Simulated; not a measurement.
# F_i (void) (0) in a 80-atom cell of Al2O3 (R-3c), part 2 of 2

One charge state (0) of a interstitial in Al2O3 (R-3c), run in a cell of 80 host atoms with 1 F put in.

Plane-wave PAW DFT, PBEsol; relaxation and single points of a defect supercell.

So far: Starting point; Geometry, PBEsol.

## (3) Single point

Level of this step: plane-wave PAW DFT, PBEsol; single point of a neutral defect supercell on the structure relaxed with PBEsol; PAW set soft_1.

The relaxed structure is kept and the sampling changed to a 2×2×2 shifted mesh. This run also reports how far each state near the gap is spread, and the spin density at the nuclei.

The sampling is now a 2×2×2 shifted mesh.

Contents of q0_M1.point/input.yaml:

```yaml
crystal:
  checkpoint: "../q0_M1.relax.run"
  host: checkpoint
basis:
  ecutwfc: 420
  xc_grid: 2
hamiltonian:
  xc: pbesol
  pseudopotentials: { kind: paw, paw: { folder: soft_1 }, xc_functional: pbe }
kpoints:
  mp_grid: { grid: [2, 2, 2], shift: [0.5, 0.5, 0.5] }
magnetization:
  spin_polarized: true
  initial_magnetization: 1
  spin_locking: { lock_magnetization: hard }
scf:
  occupations: { method: fermi_dirac, width: 0.01 }
  max_iter: 80
output:
  forces: true
  eigenvalues: true
  charged_corrections:
    epsilon: [3.29, 3.29, 3.26]
    static_epsilon: [9.66, 9.66, 11.75]
    defect_position: [0.494839, 0.495925, 0.009237]
  eigenstates: { localisation: true }
  populations: true
  efg: {}
  band_densities: [{ bands: [v1, v1] }, { bands: [c1, c1] }]
  write_density: true
  write_potential: true
  volumetric_format: npy
  elf: true
checkpoint:
  read: "../q0_M1.relax.run"
  write: "../q0_M1.point.run"
  compress: false
  write_wavefunctions: false
  write_every: 100000
```

The run is started by

```sh
$ dft run input.yaml --threads 4 --pin off --max-ram 7536MiB --backend cpu --events-out ev --progress --plain --runs-dir out
```

Numbers of over 12 decimals in the logs are rounded to 6 here.

The program printed:

```text
[...]
crystal.checkpoint: the structure is that of <dir>, a `relax` run, at its step 16: its result, under pbesol at a charge of 0 e; 81 atoms read, 0 with a starting moment; crystal.structure_sha256 for this input is
[...]
Crystal: 81 atoms, lattice volume = 684.717 Å³
Basis set: ecut = 420 eV, 13355 PW (Γ), exchange–correlation on 144×144×144 points (8 copies of the dense FFT grid, shifted against one another)
Bands: 277, of which v1, the nominal top of the filled ones, is band 196 counted from 1 (195 counted from 0)
Symmetry: 1 space group operations
[...]
k-points: 4 of 8 (time reversal used)
[...]
Stability of the state it starts from, as read at its close in the collinear treatment: not read negative (Ritz values of 1 − χ₀K, real part plus size of imaginary part, from 1.1 to 1.4, by its mixing steps under no symmetry); [...]
Starting moments: Σ|m| = 1 μB on 81 of 81 sites; this step starts from the density that it was given
[...]
iter 1 solved again at ethr=3.90e-7 eV; its pass at ethr=3.10e-3 eV (dr2=1.53e-3 eV) is discarded
[...]
SCF iter   7: F=-44625.748664 eV  HF=-44625.748664 eV  |F-HF|=1.02e-9  |Δ(HF+E_count)|=   5.37e-8  Δρ=9.49e-7 (↑6.90e-7 ↓9.49e-7)  dr2=1.34e-8  dr2_m=1.22e-9  M=1.000 μB ∫|m|=1.092 μB  ethr=2.56e-11  ⟨swp⟩=10.8  Hψ=14201  notcnv=0
SCF 1 converged in 7 iterations: F = -44625.748664 eV  dr2 = 1.34e-8
[...]
SCF converged after 7 iterations
[...]
Magnetization: 1.0000 μB (196.0000 up, 195.0000 down)
Absolute magnetization: 1.0926 μB (∫|ρ↑−ρ↓|, with the PAW one-centre terms)
[...]
Per-site moments (μB) at R_I (Å): [(-0.00132639, 0.755234), (-0.00105997, 0.752026), (2.7392154430069042e-5, 0.764067), [... 78 left out ...]
Free energy (F): -44625.748664 eV
[...]
Internal energy: -44625.748664 eV  (E = F + TS)
E sigma→0 (E₀):  -44625.748664 eV
Fermi energy:    8.700142 (↑ 11.053036, ↓ 8.597669) eV
[...]
--- Forces (eV/Å), atoms counted from 1 ---
  atom   1  Al    -0.00557644    -0.00806265     0.00628676
  atom   2  Al    -0.00330416    -0.01028216     0.00675415
  [... 7 atoms left out ...]
  atom  10  O     -0.00601112     0.00006641     0.00235931
  [... 1 atom left out ...]
  atom  12  Al    -0.00474352     0.00700290    -0.00977634
  [... 11 atoms left out ...]
  atom  24  Al    -0.00927489     0.00285505     0.01243039
  [... 3 atoms left out ...]
  atom  28  O      0.01410237     0.01743467     0.02222452
  [... 7 atoms left out ...]
  atom  36  O      0.00922896     0.00351639    -0.00634450
  [... 10 atoms left out ...]
  atom  47  O     -0.05213890     0.05207951     0.00071480
  [... 11 atoms left out ...]
  atom  59  O      0.00176962    -0.00548211    -0.00032351
  [... 3 atoms left out ...]
  atom  63  Al    -0.00963067     0.02465420    -0.00764311
  [... 11 atoms left out ...]
  atom  75  O     -0.00083645     0.00056525     0.01796833
  [... 5 atoms left out ...]
  atom  81  F      0.04010348    -0.07775180    -0.02776070
  max |Σ_I F_I| component: 2.79e-5 eV/Å
--- PAW observables at the nuclei: V_zz in 10²¹ V/m², potentials from the cell's mean, atoms counted from 1 ---
  [... 18 lines on atoms farther from the defect left out ...]
  atom  10  O  V_zz =    -4.550894   η = 0.4378   by run symmetry: allowed
            electrostatic potential = -625.155468 V   contact ρ = 2144.752218 e/Å³   contact ρ_s (e/Å³): all electrons -0.011752, valence -0.011341
  [... 2 lines on atoms farther from the defect left out ...]
  atom  12  Al V_zz =    +1.114803   η = 0.1936   by run symmetry: allowed
[...]
atom  24  Al V_zz =    -0.621958   η = 0.1586   by run symmetry: allowed
[...]
atom  28  O  V_zz =    -4.715245   η = 0.9793   by run symmetry: allowed
[...]
atom  36  O  V_zz =    -3.780414   η = 0.5149   by run symmetry: allowed
[...]
atom  47  O  V_zz =   +11.718698   η = 0.4000   by run symmetry: allowed
[...]
atom  59  O  V_zz =    -5.428360   η = 0.3088   by run symmetry: allowed
[...]
atom  63  Al V_zz =    -2.191884   η = 0.8140   by run symmetry: allowed
[...]
atom  75  O  V_zz =    -5.856855   η = 0.2055   by run symmetry: allowed
[...]
atom  81  F  V_zz =   -10.283912   η = 0.8023   by run symmetry: allowed
[...]
--- Band table (eV; the first three rows and the last of 8) ---
[...]
[... further k-points left out ...]
--- Löwdin populations: 81 sites ---
  site symbol       q [e]    m [muB]
     0     Al      1.7292    -0.0078
     1     Al      1.7430    -0.0084
  [... 7 atoms left out ...]
     9      O      6.7705     0.0003
  [... 1 atom left out ...]
    11     Al      1.7463    -0.0006
  [... 11 atoms left out ...]
    23     Al      1.7429    -0.0004
  [... 3 atoms left out ...]
    27      O      6.7752     0.0134
  [... 7 atoms left out ...]
    35      O      6.7668     0.0086
  [... 10 atoms left out ...]
    46      O      6.5254     0.6116
  [... 11 atoms left out ...]
    58      O      6.7723     0.0002
  [... 3 atoms left out ...]
    62     Al      1.7087    -0.0058
  [... 11 atoms left out ...]
    74      O      6.7784     0.0137
  [... 5 atoms left out ...]
    80      F      7.3402     0.2426
  spilling = 0.007843 (of n_electrons = 391.000000)
--- Band densities, each state counted as filled ---
  window                                       electrons  max residual (eV)  cut levels
  bands: [v1, v1]                    1.000000 + 1.000000             6.6e-5           0
  bands: [c1, c1]                    1.000000 + 1.000000             2.7e-5           0
```

Elapsed: 2.6 min, on 4 threads of Arm Neoverse V1, shared host; peak memory 4 GiB.

Reading the cycles: dr2 is the Hartree energy of the density residual (eV), the measure of convergence; HF is the Harris–Foulkes estimate of the energy, which meets the free energy F at convergence.

Under PBEsol at a 2×2×2 shifted mesh the largest force component on this structure is 0.08 eV/Å.

From eigenstates.tsv, first k-point; energies on the run's zero. The participation number counts the atoms that a state is spread over, of 81; bands count from 0.

```csv
spin,band,energy (eV),occupation,participation,largest share on,share
down,189,7.408,1.00,43.5,O18,0.05
down,190,7.436,1.00,40.3,O19,0.05
down,191,7.519,1.00,40.4,O59,0.06
down,192,7.564,1.00,43.9,O18,0.05
down,193,7.670,1.00,19.3,O75,0.12
down,194,7.894,1.00,9.6,O75,0.23
down,195,9.354,0.00,3.0,O47,0.52
down,196,14.014,0.00,79.5,O26,0.02
down,197,15.489,0.00,78.2,O26,0.02
down,198,16.502,0.00,69.6,O26,0.02
down,199,16.573,0.00,62.6,Al24,0.04
up,190,7.411,1.00,37.3,O77,0.07
up,191,7.481,1.00,44.9,O58,0.04
up,192,7.530,1.00,48.0,O76,0.04
up,193,7.570,1.00,21.7,O75,0.12
up,194,7.829,1.00,11.8,O75,0.19
up,195,8.101,1.00,5.8,O47,0.32
up,196,14.005,0.00,79.5,O26,0.02
up,197,15.480,0.00,78.2,O26,0.02
up,198,16.498,0.00,69.6,O26,0.02
up,199,16.570,0.00,62.8,Al24,0.04
up,200,16.653,0.00,59.5,Al63,0.04
```

Under PBEsol at the first k-point of a 2×2×2 shifted mesh, the highest filled state is spin up, spread over 6 of 81 atoms, and the lowest empty one, 1.25 eV above it, is spin down, spread over 3 of 81 atoms.

Löwdin populations of the atoms near the centre, and their excess over far atoms of the same element, which can also hold differences between inequivalent host sites (the log counts sites from 0):

```csv
atom,distance from the centre (Å),electrons,excess
F81,0.58,7.340,-
Al12,1.89,1.746,0.003
O10,2.03,6.771,-0.003
O36,2.03,6.767,-0.007
Al63,2.04,1.709,-0.035
O59,2.12,6.772,-0.001
O28,2.17,6.775,0.001
O75,2.25,6.778,0.005
```

The largest moments in the atoms' spheres: O47 0.52, F81 0.23, O18 0.08, O45 0.02, O49 0.01, O28 0.01 μB.

Contact couplings A = (2/3) μ0 ge μB gN μN ρs / (2S h), for each element's most abundant magnetic isotope:

```csv
atom,isotope,distance from the centre (Å),contact spin density (e/Å³),A (MHz)
F81,19F,0.58,0.568,354.2
O47,17O,2.40,0.411,-36.9
O18,17O,4.25,0.232,-20.9
Al2,27Al,3.65,-0.0694,-12.0
Al44,27Al,2.81,-0.0645,-11.1
Al14,27Al,5.46,0.0519,9.0
Al1,27Al,2.74,-0.0422,-7.3
Al63,27Al,2.04,-0.0396,-6.8
O45,17O,4.44,0.0271,-2.4
O6,17O,3.27,-0.0249,2.2
```

Spin density in the ab plane at fractional z = 0.009, through the centre, with atoms of O and Al and F within 0.45 Å of it.

Ten even steps from '_' (0.00 e/Å³) to '@' (0.35 e/Å³), each cell a mean:
```
__________________________________________________________
__________________________________________________________
__________________________________________________________
__________________________________________________________
__________________________________________________________
__________________________________________________________
__________________________________________________________
__________________________________________________________
__________________________________________________________
__________________________________________________________
__________________________..::..__________________________
__________________________..++@@::________________________
____________________________..++--________________________
__________________________________________________________
__________________________________________________________
__________________________________________________________
__________________________________________________________
__________________________________________________________
__________________________________________________________
__________________________________________________________
__________________________________________________________
__________________________________________________________
__________________________________________________________
__________________________________________________________
```
Columns run along a (10.3 Å), rows up along b (10.3 Å). Atoms in or near the plane, at fractional coordinates: O at (0.37, 0.22), O at (0.12, 0.28), O at (0.37, 0.75), O at (0.13, 0.78), O at (0.87, 0.23), O at (0.63, 0.27), Al at (0.58, 0.60), O at (0.88, 0.72), O at (0.62, 0.79), F at (0.52, 0.47).

Electrostatic potential energy in the ab plane at fractional z = 0.009, through the centre, with atoms of O and Al and F within 0.45 Å of it. With pseudopotentials it is smooth inside the atoms' cores, unlike the true potential.

Ten even steps from '0' (-27 eV) to '9' (13 eV), each cell a mean:
```
99998888866689999988888766789
99999999865567999999999755568
99999999986556899999999865557
88789999977666886689999987556
85126899721478872037999755777
87100688710038884003888600278
88621588861016766534888820028
65677899998557655568899984127
65556899999999757866899999888
75665789999999866875789999999
97555689999999666555689999999
99866688888998303776788888999
99998888876678721599998766789
99999999865557886799999855568
99999999985555799999999875557
87689999997655788999999987556
84126899854677884368999745777
87101688820058884004888500278
88631588860006887302788820038
65677899996215766666899984137
65556899999988755558999999888
75665789999999865655899999999
97555689999999986555789999999
99876788888999998766788888999
```
Columns run along a (10.3 Å; values clipped at the 3rd and 97th percentile), rows up along b (10.3 Å). Atoms in or near the plane, at fractional coordinates: O at (0.37, 0.22), O at (0.12, 0.28), O at (0.37, 0.75), O at (0.13, 0.78), O at (0.87, 0.23), O at (0.63, 0.27), Al at (0.58, 0.60), O at (0.88, 0.72), O at (0.62, 0.79), F at (0.52, 0.47).

ELF in the ab plane at fractional z = 0.009, through the centre, with atoms of O and Al and F within 0.45 Å of it. It is the smooth field of the valence electrons, not physical close to the nuclei.

Ten even steps from '0' (0.02) to '9' (0.83), each cell a mean:
```
00014421368730000135422488510
10001110123421110002211145411
55310000232101465310000111102
89974103688621699962002465213
79999514899972389898314899832
38978842795696259889624887983
24899962388799526999732696697
51589752137899721587520279999
61024310001333310012110014799
31000111110001220000122210134
00133113452016885101135652000
00146422576216999512224786300
00024531368512799831112588510
10001221124420257850000145411
55410000011100212220000111102
89974101356411576421013565213
79999513799962489986215899832
38979842797895269889625987972
24999952487588427999842796797
51588741148999823899741279999
51023210003689830255310014788
20000112220124420001111110134
00243213664100001232123542000
00246422688510001355323786200
```
Columns run along a (10.3 Å), rows up along b (10.3 Å). Atoms in or near the plane, at fractional coordinates: O at (0.37, 0.22), O at (0.12, 0.28), O at (0.37, 0.75), O at (0.13, 0.78), O at (0.87, 0.23), O at (0.63, 0.27), Al at (0.58, 0.60), O at (0.88, 0.72), O at (0.62, 0.79), F at (0.52, 0.47).

From the caveats of place-levels on the PBEsol run of this state at a 2×2×2 shifted mesh, each cut to its opening words:

- charge 0 (1 μB): its displacements don't fall off away from the defect: farther atoms stand 0.019 Å off the host's places

## (4) Outcome

```json
{
 "charge": "0",
 "total moment": "1.00 μB, locked in the input",
 "energy gained in the first finished relaxation of this state as set up": "3.77 eV, from the start as set up",
 "largest displacement from the places given at the start": "0.58 Å",
 "neighbours of F81": "Al 1.71, O 1.87, O 2.22, O 2.23, O 2.25, O 2.25 Å",
 "highest filled state at the first k-point": "spin up, spread over 6 of 81 atoms",
 "lowest empty state at the first k-point": "1.25 eV above it, spin down, spread over 3 of 81 atoms",
 "largest moment in an atom's sphere": "0.52 μB on O47",
 "largest contact hyperfine coupling": "354 MHz (19F, F81)"
}
```

At charge 0 the cell relaxes by 3.77 eV from its start (a figure that depends in part on that start) in its first finished relaxation; after the last one (PBEsol) atoms stand up to 0.58 Å from the places given at the start; at the first k-point the highest filled state is spread over 6 of 81 atoms and the lowest empty one lies 1.25 eV above it. place-levels (PBEsol) holds charge 0 at 1 μB, and puts (0/−1) at 0.98 eV above the valence top, with a gap of 6.04 eV. The energy fell by 3.769 eV from the randomly displaced start; against the sites as typed, F81 ends farthest off, by 0.58 Å, once the mean shift is taken out. What this leaves open: PBEsol makes the gap too small and tends to spread out bound carriers.

[Logs are printed without paths, hosts, clocks, repeated set-up lines and the standing remarks that a program may print on its own settings, such as how far it seeks lower states.]

[Hosts, paths, dates, database ids (printed as entryN), source tags and the programs' standing remarks are cut or masked in the printed files.]

[A defect's name tells the site on which it was built; relaxed atoms can leave that site.]

[For some hosts the program warned that the k-mesh of the response run may be too coarse for force constants and the static dielectric constant; such warnings are not shown here.]
